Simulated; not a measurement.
# ZnS (F-43m): Si_S, q = 0

One charge state (0) of a substitutional impurity in ZnS (F-43m), run in a cell of 54 host atoms with 1 S taken out and 1 Si put in.

Calculated with an electronic-structure code; plane-wave PAW DFT, r2SCAN; relaxation and single points of a defect supercell.

**1. The structure**

The cell holds 54 atoms: 27 Zn, 26 S and 1 Si. Its edges and angles: a = 11.435 Å, b = 11.435 Å, c = 11.435 Å, α = 60.0°, β = 60.0°, γ = 60.0°. It derives from ZnS (space group F-43m). Nearest the centre at fractional (0.250, 0.583, 0.583): Si10 at 0.00 Å, Zn35 at 2.33 Å, Zn17 at 2.33 Å, Zn29 at 2.33 Å, Zn33 at 2.33 Å, S16 at 3.81 Å, S12 at 3.81 Å, S52 at 3.81 Å.

As a file:

```xyz
54
Lattice="0.0000 8.0855 8.0855 8.0855 0.0000 8.0855 8.0855 8.0855 0.0000" Properties=species:S:1:pos:R:3 pbc="T T T"
Zn    0.0000    0.0000    0.0000
S     4.0427    4.0427    4.0427
Zn    2.6952    2.6952    0.0000
S     6.7379    6.7379    4.0427
Zn    5.3903    5.3903    0.0000
S     9.4331    9.4331    4.0427
Zn    2.6952    0.0000    2.6952
S     6.7379    4.0427    6.7379
Zn    5.3903    2.6952    2.6952
Si    9.4331    6.7379    6.7379
Zn    8.0855    5.3903    2.6952
S    12.1282    9.4331    6.7379
Zn    5.3903    0.0000    5.3903
S     9.4331    4.0427    9.4331
Zn    8.0855    2.6952    5.3903
S    12.1282    6.7379    9.4331
Zn   10.7806    5.3903    5.3903
S    14.8234    9.4331    9.4331
Zn    0.0000    2.6952    2.6952
S     4.0427    6.7379    6.7379
Zn    2.6952    5.3903    2.6952
S     6.7379    9.4331    6.7379
Zn    5.3903    8.0855    2.6952
S     9.4331   12.1282    6.7379
Zn    2.6952    2.6952    5.3903
S     6.7379    6.7379    9.4331
Zn    5.3903    5.3903    5.3903
S     9.4331    9.4331    9.4331
Zn    8.0855    8.0855    5.3903
S    12.1282   12.1282    9.4331
Zn    5.3903    2.6952    8.0855
S     9.4331    6.7379   12.1282
Zn    8.0855    5.3903    8.0855
S    12.1282    9.4331   12.1282
Zn   10.7806    8.0855    8.0855
S    14.8234   12.1282   12.1282
Zn    0.0000    5.3903    5.3903
S     4.0427    9.4331    9.4331
Zn    2.6952    8.0855    5.3903
S     6.7379   12.1282    9.4331
Zn    5.3903   10.7806    5.3903
S     9.4331   14.8234    9.4331
Zn    2.6952    5.3903    8.0855
S     6.7379    9.4331   12.1282
Zn    5.3903    8.0855    8.0855
S     9.4331   12.1282   12.1282
Zn    8.0855   10.7806    8.0855
S    12.1282   14.8234   12.1282
Zn    5.3903    5.3903   10.7806
S     9.4331    9.4331   14.8234
Zn    8.0855    8.0855   10.7806
S    12.1282   12.1282   14.8234
Zn   10.7806   10.7806   10.7806
S    14.8234   14.8234   14.8234
```

The host's dielectric constants go in as inputs: 6.09 for the electrons alone, 9.21 with the ions, computed on the host (DFPT, PBEsol, on the r2SCAN cell), and a cell off the functional's own equilibrium shifts the ionic part.

The cell's shortest repeat is 11.4 Å.

The run is spin-polarised, with the moment locked to 2 μB.

**2. Relaxing the atoms, r2SCAN**

Random displacements of about 0.05 Å break the site symmetry at the start, so that the relaxation can reach a distorted minimum if there is one. Forces are taken at one point at (¼, ¼, ¼). The moment is locked at 2 μB to get this spin state; other moments, where tried, are runs of their own.

q0_M2.relax/input.yaml

```yaml
crystal:
  lattice:
    - [0.0, 2.69516123, 2.69516123]
    - [2.69516123, 0.0, 2.69516123]
    - [2.69516123, 2.69516123, 0.0]
  atoms:
    - { symbol: Zn, position: [0.0, 0.0, 0.0] }
    - { symbol: S, position: [0.75, 0.75, 0.75] }
  supercell: [3, 3, 3]
  defects: [{ substitution: { at: 9, symbol: Si } }]
basis:
  ecutwfc: 500
  xc_grid: 2
hamiltonian:
  xc: r2scan
  pseudopotentials: { kind: paw, paw: { folder: soft_1 } }
kpoints:
  mp_grid: { grid: [1, 1, 1], shift: [0.25, 0.25, 0.25] }
magnetization:
  spin_polarized: true
  initial_magnetization: 2
  spin_locking: { lock_magnetization: hard }
scf:
  occupations: { method: fixed }
  max_iter: 100
output:
  forces: true
  charged_corrections: { epsilon: 6.09, static_epsilon: 9.21 }
relax:
  f_tol: 0.02
  max_steps: 80
  random_displacement: { amplitude: 0.05, seed: 9277 }
checkpoint:
  write: "../q0_M2.relax.run"
  compress: false
  write_wavefunctions: true
  write_every: 100000
```

Run with:

```bash
$ dft run input.yaml --threads 4 --pin off --max-ram 15073MiB --backend cpu --events-out ev --progress --plain --runs-dir out
```

Numbers of over 12 decimals in the logs are rounded to 6 here.

Output:

```text
[... repeated set-up lines and file paths are left out, and long positions are rounded to six places ...]
Warning: This run holds its total moment fixed (magnetization.spin_locking.lock_magnetization: hard) and mixes its density by anderson or broyden (scf.mixing.algorithm, typed or taken by auto). [...]
Engine: dft, aarch64-unknown-linux-gnu
Pseudopotentials: kind: paw
Pseudopotential: Zn, paw, valence charge 12, recommended cutoff 500 eV (meta_gga), soft_1/Zn.paw
Pseudopotential: S, paw, valence charge 6, recommended cutoff 500 eV (meta_gga), soft_1/S.paw
Pseudopotential: Si, paw, valence charge 4, recommended cutoff 500 eV (meta_gga), soft_1/Si.paw
Functional definition: r2SCAN
  parameter k0 = 0.174
  parameter k1 = 0.065
  parameter a1 = 4.9479
  exchange = r2scan_x(k0 = k0, k1 = k1, a1 = a1)
  correlation = r2scan_c
Crystal: 54 atoms, lattice volume = 1057.178 Å³
Basis set: ecut = 500 eV, 26813 PW (Γ), exchange–correlation on 180×180×180 points (8 copies of the dense FFT grid, shifted against one another)
Bands: 297, of which v1, the nominal top of the filled ones, is band 242 counted from 1 (241 counted from 0)
Symmetry: 1 space group operations
k-points: 1
Non-local potential: Zn, projectors of the file, l = 0: 2, l = 1: 2, l = 2: 3, l = 3: 1
Non-local potential: S, projectors of the file, l = 0: 2, l = 1: 2, l = 2: 1
Non-local potential: Si, projectors of the file, l = 0: 2, l = 1: 2, l = 2: 1
PAW form: soft (Blöchl's): semilocal exchange-correlation on the pseudo side does not see the compensation charge
PAW frozen core: Zn, regenerated for the run's functional (the file was generated under x = pbe(κ = 0.804, μ = 0.219515), c = pbe(β = 0.066725))
PAW frozen core: S, regenerated for the run's functional (the file was generated under x = pbe(κ = 0.804, μ = 0.219515), c = pbe(β = 0.066725))
PAW frozen core: Si, regenerated for the run's functional (the file was generated under x = pbe(κ = 0.804, μ = 0.219515), c = pbe(β = 0.066725))
PAW one-centre angular grid: Zn, 590 points (default); XC on 160 Gauss nodes
PAW one-centre angular grid: S, 302 points (default); XC on 160 Gauss nodes
PAW one-centre angular grid: Si, 302 points (default); XC on 160 Gauss nodes
Initial density: superposition of atomic densities (chi_scale 0.1, normalization cell, long waves kept (reshape's long-wave potential 0.15 eV rms))
Starting moments: Σ|m| = 2 μB on 54 of 54 sites
Initial wavefunctions: pseudopotential atomic-orbital guess
Functional: x = r2scan, c = r2scan; τ floored in thin density (d = 2e-4 eV/Å³)
SCF iter   1: F=—  HF=-114030.507887 eV  |F-HF|=—  |Δ(HF+E_count)|=         —  Δρ=2.74e-2 (↑2.53e-2 ↓2.74e-2)  dr2=2.26e1  dr2_τ=9.99e-2  dr2_m=8.05e-2  M=2.000 μB ∫|m|=2.048 μB  β_m=1.20  ethr=3.10e-3  ⟨swp⟩=5.0  Hψ=2172  notcnv=0  defer=102
preconditioner: auto → Resta (q_TF=auto, 2.395 Å⁻¹)  ε∞=5.5  [insulator: Δε(μ)=0.344 eV  Ē_g=11.780 eV  n_scr=258 (ndim 8)  ℏωp=25.1 eV  f_vac=0.000  ε∞_Penn≈5.5]
spin=Collinear: Resta preconditioning applied to the charge; magnetization (m = ρ↑ − ρ↓) channel mixes plain (no charge-response kernel on spin).
SCF iter   2: F=—  HF=-114028.638639 eV  |F-HF|=—  |Δ(HF+E_count)|=    1.87e0  Δρ=1.58e-2 (↑1.58e-2 ↓1.54e-2)  dr2=7.92e0  dr2_τ=1.35e-2  dr2_m=2.57e-2  M=2.000 μB ∫|m|=2.277 μB  β_m=1.20  ethr=3.10e-3  ⟨swp⟩=3.0  Hψ=1089  notcnv=0  defer=105  κ⁻¹=1.0e0(r=1)
SCF iter   3: F=—  HF=-114028.369275 eV  |F-HF|=—  |Δ(HF+E_count)|=   2.69e-1  Δρ=6.73e-3 (↑6.47e-3 ↓6.73e-3)  dr2=1.64e0  dr2_τ=3.73e-3  dr2_m=1.76e-2  M=2.000 μB ∫|m|=2.299 μB  β_m=1.20  ethr=1.64e-3  ⟨swp⟩=3.5  Hψ=933  notcnv=0  defer=106  κ⁻¹=4.7e-2(r=2)
SCF iter   4: F=—  HF=-114028.343035 eV  |F-HF|=—  |Δ(HF+E_count)|=   2.62e-2  Δρ=2.89e-3 (↑2.46e-3 ↓2.89e-3)  dr2=2.37e-1  dr2_τ=9.29e-4  dr2_m=1.14e-2  M=2.000 μB ∫|m|=2.185 μB  β_m=1.20  ethr=3.39e-4  ⟨swp⟩=2.0  Hψ=1086  notcnv=0  defer=106  κ⁻¹=2.2e-2(r=3)
SCF iter   5: F=—  HF=-114028.417181 eV  |F-HF|=—  |Δ(HF+E_count)|=   7.41e-2  Δρ=1.63e-3 (↑1.63e-3 ↓1.56e-3)  dr2=7.63e-2  dr2_τ=2.90e-4  dr2_m=8.77e-4  M=2.000 μB ∫|m|=2.172 μB  β_m=1.20  ethr=4.90e-5  ⟨swp⟩=2.5  Hψ=930  notcnv=0  defer=106  κ⁻¹=3.9e-3(r=4)
SCF iter   6: F=—  HF=-114028.430376 eV  |F-HF|=—  |Δ(HF+E_count)|=   1.32e-2  Δρ=9.49e-4 (↑8.75e-4 ↓9.49e-4)  dr2=2.47e-2  dr2_τ=8.06e-5  dr2_m=2.33e-4  M=2.000 μB ∫|m|=2.185 μB  β_m=1.20  ethr=1.58e-5  ⟨swp⟩=3.0  Hψ=931  notcnv=0  defer=106  κ⁻¹=1.1e-3(r=5)
SCF iter   7: F=—  HF=-114028.431494 eV  |F-HF|=—  |Δ(HF+E_count)|=   1.12e-3  Δρ=3.07e-4 (↑3.07e-4 ↓2.95e-4)  dr2=4.76e-3  dr2_τ=1.37e-5  dr2_m=2.01e-5  M=2.000 μB ∫|m|=2.189 μB  β_m=1.20  ethr=5.11e-6  ⟨swp⟩=3.0  Hψ=931  notcnv=0  defer=106  κ⁻¹=1.0e-4(r=6)
SCF iter   8: F=—  HF=-114028.432836 eV  |F-HF|=—  |Δ(HF+E_count)|=   1.34e-3  Δρ=1.46e-4 (↑1.45e-4 ↓1.46e-4)  dr2=8.99e-4  dr2_τ=4.26e-6  dr2_m=1.49e-5  M=2.000 μB ∫|m|=2.185 μB  β_m=1.20  ethr=9.83e-7  ⟨swp⟩=2.0  Hψ=1028  notcnv=0  defer=106  κ⁻¹=6.1e-5(r=7)
SCF iter   9: F=—  HF=-114028.433556 eV  |F-HF|=—  |Δ(HF+E_count)|=   7.20e-4  Δρ=1.13e-4 (↑1.03e-4 ↓1.13e-4)  dr2=3.67e-4  dr2_τ=9.41e-7  dr2_m=5.76e-6  M=2.000 μB ∫|m|=2.185 μB  β_m=1.20  ethr=1.86e-7  ⟨swp⟩=2.5  Hψ=927  notcnv=0  defer=106  κ⁻¹=4.1e-6(r=8)
SCF iter  10: F=—  HF=-114028.433687 eV  |F-HF|=—  |Δ(HF+E_count)|=   1.31e-4  Δρ=8.18e-5 (↑6.76e-5 ↓8.18e-5)  dr2=2.23e-4  dr2_τ=4.70e-7  dr2_m=2.50e-6  M=2.000 μB ∫|m|=2.187 μB  β_m=1.20  ethr=7.58e-8  ⟨swp⟩=2.5  Hψ=925  notcnv=0  defer=106  κ⁻¹=4.0e-6(r=8)
SCF iter  11: F=—  HF=-114028.433774 eV  |F-HF|=—  |Δ(HF+E_count)|=   8.73e-5  Δρ=4.06e-5 (↑3.65e-5 ↓4.06e-5)  dr2=8.07e-5  dr2_τ=1.29e-7  dr2_m=4.17e-7  M=2.000 μB ∫|m|=2.187 μB  β_m=1.20  ethr=4.61e-8  ⟨swp⟩=3.0  Hψ=1357  notcnv=0  defer=106  κ⁻¹=5.7e-6(r=8)
SCF iter  12: F=—  HF=-114028.433782 eV  |F-HF|=—  |Δ(HF+E_count)|=   7.38e-6  Δρ=1.69e-5 (↑1.69e-5 ↓1.59e-5)  dr2=1.14e-5  dr2_τ=4.57e-8  dr2_m=4.66e-7  M=2.000 μB ∫|m|=2.186 μB  β_m=1.20  ethr=1.67e-8  ⟨swp⟩=3.0  Hψ=1355  notcnv=0  defer=106  κ⁻¹=2.2e-5(r=8)
SCF iter  13: F=—  HF=-114028.433785 eV  |F-HF|=—  |Δ(HF+E_count)|=   3.35e-6  Δρ=1.07e-5 (↑9.34e-6 ↓1.07e-5)  dr2=5.51e-6  dr2_τ=8.56e-9  dr2_m=9.00e-8  M=2.000 μB ∫|m|=2.187 μB  β_m=1.20  ethr=2.07e-9  ⟨swp⟩=4.0  Hψ=2002  notcnv=0  κ⁻¹=2.7e-5(r=8)
SCF iter  14: F=-114028.433786 eV  HF=-114028.433786 eV  |F-HF|=6.04e-7  |Δ(HF+E_count)|=   1.16e-6  Δρ=6.17e-6 (↑6.02e-6 ↓6.17e-6)  dr2=1.88e-6  dr2_τ=4.05e-9  dr2_m=2.73e-8  M=2.000 μB ∫|m|=2.187 μB  ethr=1.14e-9  ⟨swp⟩=4.0  Hψ=1950  notcnv=0
SCF 1 converged in 14 iterations: F = -114028.433786 eV  dr2 = 1.88e-6
[...]
relax step   5: F+E_penalty+E_count = -114029.08345294 eV  Δ(F+E_penalty+E_count) = -2.907e-3 eV  max|allowed force component| = 2.492e-2 eV/Å  Δτ_max = 0.0212 Å  (9 SCF iters, accepted)
SCF iter   1: F=—  HF=-114029.081706 eV  |F-HF|=—  |Δ(HF+E_count)|=         —  Δρ=1.30e-4 (↑1.07e-4 ↓1.30e-4)  dr2=3.56e-4  dr2_τ=3.69e-4  dr2_m=7.10e-6  M=2.000 μB ∫|m|=2.189 μB  β_m=1.20  ethr=7.25e-7  ⟨swp⟩=5.0  Hψ=1639  notcnv=0  defer=106
SCF iter   2: F=—  HF=-114029.083142 eV  |F-HF|=—  |Δ(HF+E_count)|=   1.44e-3  Δρ=8.72e-5 (↑8.35e-5 ↓8.72e-5)  dr2=1.56e-4  dr2_τ=5.84e-7  dr2_m=9.65e-7  M=2.000 μB ∫|m|=2.189 μB  β_m=1.20  ethr=7.36e-8  ⟨swp⟩=3.0  Hψ=1350  notcnv=0  defer=106  κ⁻¹=1.0e0(r=1)
SCF iter   3: F=—  HF=-114029.083161 eV  |F-HF|=—  |Δ(HF+E_count)|=   1.93e-5  Δρ=6.17e-5 (↑5.82e-5 ↓6.17e-5)  dr2=8.73e-5  dr2_τ=2.23e-7  dr2_m=1.73e-7  M=2.000 μB ∫|m|=2.189 μB  β_m=1.20  ethr=3.23e-8  ⟨swp⟩=2.0  Hψ=926  notcnv=0  defer=103  κ⁻¹=2.6e-2(r=2)
SCF iter   4: F=—  HF=-114029.083809 eV  |F-HF|=—  |Δ(HF+E_count)|=   6.48e-4  Δρ=1.50e-5 (↑1.50e-5 ↓1.04e-5)  dr2=9.42e-6  dr2_τ=1.42e-8  dr2_m=2.25e-7  M=2.000 μB ∫|m|=2.189 μB  β_m=1.20  ethr=1.80e-8  ⟨swp⟩=3.0  Hψ=1358  notcnv=0  defer=100  κ⁻¹=2.2e-3(r=3)
SCF iter   5: F=—  HF=-114029.083810 eV  |F-HF|=—  |Δ(HF+E_count)|=   1.27e-6  Δρ=7.03e-6 (↑7.03e-6 ↓5.71e-6)  dr2=1.99e-6  dr2_τ=3.34e-9  dr2_m=6.84e-8  M=2.000 μB ∫|m|=2.189 μB  β_m=1.20  ethr=1.95e-9  ⟨swp⟩=3.0  Hψ=1142  notcnv=0  defer=100  κ⁻¹=1.2e-3(r=4)
SCF iter   6: F=—  HF=-114029.083810 eV  |F-HF|=—  |Δ(HF+E_count)|=   1.26e-7  Δρ=3.83e-6 (↑3.74e-6 ↓3.83e-6)  dr2=7.66e-7  dr2_τ=1.44e-9  dr2_m=3.85e-9  M=2.000 μB ∫|m|=2.189 μB  β_m=1.20  ethr=4.12e-10  ⟨swp⟩=3.0  Hψ=1358  notcnv=0  defer=100  κ⁻¹=2.8e-4(r=5)
SCF iter   7: F=—  HF=-114029.083811 eV  |F-HF|=—  |Δ(HF+E_count)|=   1.70e-7  Δρ=2.20e-6 (↑2.20e-6 ↓2.04e-6)  dr2=1.99e-7  dr2_τ=5.63e-10  dr2_m=3.76e-9  M=2.000 μB ∫|m|=2.189 μB  β_m=1.20  ethr=1.58e-10  ⟨swp⟩=2.0  Hψ=926  notcnv=0  defer=100  κ⁻¹=1.4e-4(r=6)
SCF iter   8: F=-114029.083811 eV  HF=-114029.083811 eV  |F-HF|=8.21e-9  |Δ(HF+E_count)|=   9.37e-8  Δρ=6.84e-7 (↑6.84e-7 ↓6.24e-7)  dr2=2.10e-8  dr2_τ=8.02e-11  dr2_m=4.60e-10  M=2.000 μB ∫|m|=2.189 μB  ethr=2.07e-11  ⟨swp⟩=5.0  Hψ=2220  notcnv=0
SCF 6 converged in 8 iterations: F = -114029.083811 eV  dr2 = 2.10e-8
relax step   6: F+E_penalty+E_count = -114029.08381064 eV  Δ(F+E_penalty+E_count) = -3.577e-4 eV  max|allowed force component| = 1.497e-2 eV/Å  Δτ_max = 0.0059 Å  (8 SCF iters, accepted)
NSCF: frozen V_eff on 1 k-points
the band table was solved once a step of the walk had ended and its energy, with any forces and stress, was formed, with the checks that follow a solve (2670 applications of the Hamiltonian). They found nothing against the state; [...]
iter 1 solved again at ethr=4.35e-12 eV; its pass at ethr=3.10e-3 eV (dr2=2.10e-8 eV) is discarded
SCF iter   1: F=—  HF=-114029.083811 eV  |F-HF|=—  |Δ(HF+E_count)|=         —  Δρ=6.84e-7 (↑6.84e-7 ↓6.24e-7)  dr2=2.10e-8  dr2_τ=8.02e-11  dr2_m=4.60e-10  M=2.000 μB ∫|m|=2.189 μB  β_m=1.20  ethr=4.35e-12  ⟨swp⟩=2.0  Hψ=2133  notcnv=0
SCF iter   2: F=-114029.083811 eV  HF=-114029.083811 eV  |F-HF|=4.74e-9  |Δ(HF+E_count)|=   7.25e-9  Δρ=4.89e-7 (↑4.89e-7 ↓4.79e-7)  dr2=1.37e-8  dr2_τ=3.72e-11  dr2_m=8.34e-11  M=2.000 μB ∫|m|=2.189 μB  ethr=4.35e-12  ⟨swp⟩=3.5  Hψ=1519  notcnv=0
SCF 7 converged in 2 iterations: F = -114029.083811 eV  dr2 = 1.37e-8
NSCF: frozen V_eff on 1 k-points
the band table was solved once a step of the walk had ended and its energy, with any forces and stress, was formed, with the checks that follow a solve (1823 applications of the Hamiltonian). They found nothing against the state; [...]
SCF converged after 2 iterations
Stability not checked: this state was not tested for a lower state beside it, because the mixer in use, unlike msr1, does not test its closes by its own steps (another_mixer; see scf.mixing.algorithm and scf.lower_state_search)
Magnetization: 2.0000 μB (243.0000 up, 241.0000 down)
Absolute magnetization: 2.1991 μB (∫|ρ↑−ρ↓|, with the PAW one-centre terms)
Spin contamination: 0.0103 ħ² per cell (⟨S²⟩ above its minimum at these occupations)
Per-site moments (μB) at R_I (Å): [(-5.2127400082035634e-5, 0.958750), (0.00118908, 0.958015), (3.23209229796671e-5, 0.958223), [... 51 left out ...]
Free energy (F): -114029.083811 eV
Harris-Foulkes:  -114029.083811 eV  (|F-HF|=4.74e-9)
Internal energy: -114029.083811 eV  (E = F + TS)
E sigma→0 (E₀):  -114029.083811 eV
Fermi energy:    6.284217 (↑ 6.135739, ↓ 6.284217) eV
--- Per-component energies (eV) ---
  E_band       = -31.719616
  E_kinetic    = 6746.427766
  E_local      = -61314.685915  (includes V_loc(G=0)·N_el)
  E_nonlocal   = 23223.825517
  E_hartree    = 23464.121841
  E_xc         = -4127.225654
  E_vxc        = -3757.369512  (∫ρ·V_xc dr)
  E_paw        = -68298.936516  (= ΣΔE_a)
  E_vpaw       = -12040.199105  (= ΣTr[D̂ρ^β])
  E_aug_tail   = 0.001881  (compensation charges beyond the density's cutoff)
  E_vtau       = 182.036012  (kinetic-family band-sum trace: ∫τ·v_τ [+ j·A + Jᵃ·Aᵃ] dr)
  E_ewald      = -33714.751707
  E_core_change = -7.861023  (= ΣΔE_core)
  E_smearing   = -0.000000  (= −TS)
  E_closure    = 0.000000  (closes the sum)
  Σ components = -114029.083811   (vs F -114029.083811, Δ=0.00e0)
--- Forces (eV/Å), atoms counted from 1 ---
  atom   1  Zn    -0.00013813    -0.00003408     0.00159678
  atom   2  S     -0.00126724    -0.00132256    -0.00024921
  [... 7 atoms left out ...]
  atom  10  Si     0.01385663     0.00080022    -0.00995967
  [... 1 atom left out ...]
  atom  12  S      0.00317917     0.00132524     0.00042935
  [... 3 atoms left out ...]
  atom  16  S      0.00027441     0.00287751     0.00222039
  atom  17  Zn    -0.01315302     0.00759671     0.00369890
  [... 10 atoms left out ...]
  atom  28  S      0.00361755    -0.00151611     0.00124850
  atom  29  Zn     0.00351563     0.00086580    -0.00635915
  [... 3 atoms left out ...]
  atom  33  Zn    -0.00176525    -0.00666428     0.01500127
  [... 1 atom left out ...]
  atom  35  Zn    -0.00861553     0.00050814     0.00923148
  [... 12 atoms left out ...]
  atom  48  S      0.00281319     0.00025266    -0.00372152
  [... 3 atoms left out ...]
  atom  52  S      0.00312091    -0.00243314     0.00089880
  [... 2 atoms left out ...]
  max |Σ_I F_I| component: 4.01e-4 eV/Å
--- Band table (eV) ---
  k-point 0 ↑: bands = ["-8.0799", "-7.7012", "-7.5238", "-7.5234", [... 289 left out ...] "12.8032", "12.8952", "12.8982", "12.9272"]
  k-point 0 ↓: bands = ["-8.0553", "-7.6741", "-7.4848", "-7.4839", [... 289 left out ...] "12.8350", "12.9258", "12.9299", "12.9729"]
--- Relaxed structure (6 steps of the walk, 6 accepted, 0 SCFs on fresh bases) ---
  F+E_penalty+E_count = -114029.08381064 eV   max|allowed force component| = 1.497e-2 eV/Å
  atoms:
    - { symbol: Zn, position: [0.000875, -0.000222, -0.001243] }
    - { symbol: S, position: [0.249928, 0.248758, 0.248015] }
    [... 7 atoms left out ...]
    - { symbol: Si, position: [0.253819, 0.586703, 0.585317] }
    [... 1 atom left out ...]
    - { symbol: S, position: [0.251437, 0.584686, 0.919996] }
    [... 3 atoms left out ...]
    - { symbol: S, position: [0.251620, 0.920407, 0.583807] }
    - { symbol: Zn, position: [-0.007091, 0.666195, 0.664552] }
    [... 10 atoms left out ...]
    - { symbol: S, position: [0.586563, 0.584913, 0.584005] }
    - { symbol: Zn, position: [0.332704, 0.326862, 0.663343] }
    [... 3 atoms left out ...]
    - { symbol: Zn, position: [0.331640, 0.664042, 0.326431] }
    [... 1 atom left out ...]
    - { symbol: Zn, position: [0.333878, 0.668336, 0.668464] }
    [... 12 atoms left out ...]
    - { symbol: S, position: [0.918170, 0.583513, 0.915405] }
    [... 3 atoms left out ...]
    - { symbol: S, position: [0.918045, 0.916830, 0.582269] }
    [... 2 atoms left out ...]
```

Run time: 7.6 min. Hardware: 4 threads of Arm Neoverse V1, shared host; peak memory 4.9 GiB; 30 min of CPU time.

Step by step:

```
step  energy less that of the first step (eV)  largest force component (eV/Å)
   1                                   0.0000                          0.9085
   2                                  -0.4684                          0.5531
   3                                  -0.6362                          0.0984
   4                                  -0.6468                          0.0538
   5                                  -0.6497                          0.0249
   6                                  -0.6500                          0.0150
```

The atoms that moved most (Å, from the sites as typed, ahead of the random displacement, the mean shift of all atoms taken out):

```
atom      dx      dy      dz  length
Zn33  -0.070  -0.064  -0.038   0.102
Zn29  -0.072  -0.027  -0.061   0.098
Zn17  -0.014  -0.069  -0.065   0.096
Si10   0.050   0.052   0.055   0.091
 S12   0.045   0.044   0.019   0.066
 S16   0.041   0.022   0.040   0.061
  S8  -0.035  -0.034  -0.030   0.057
 S28   0.025   0.037   0.036   0.057
```

The largest force component ends at 0.0150 eV/Å, within the tolerance of 0.02 eV/Å. The energy fell by 0.65 eV, counted from the randomly displaced start.

Neighbours of Si10 at the end:

```
atom  distance (Å)
Zn35         2.286
Zn33         2.423
Zn29         2.431
Zn17         2.441
 S28         3.787
 S16         3.795
 S14         3.799
 S26         3.801
 S12         3.802
  S6         3.803
 S22         3.805
 S48         3.807
 S52         3.808
```

(Continued in part 2 of 2.)

[Logs are printed without paths, hosts, clocks, repeated set-up lines and the standing remarks that a program may print on its own settings, such as how far it seeks lower states.]

[Hosts, paths, dates, database ids (printed as entryN), source tags and the programs' standing remarks are cut or masked in the printed files.]

[A defect's name tells the site on which it was built; relaxed atoms can leave that site.]

[For some hosts the program warned that the k-mesh of the response run may be too coarse for force constants and the static dielectric constant; such warnings are not shown here.]
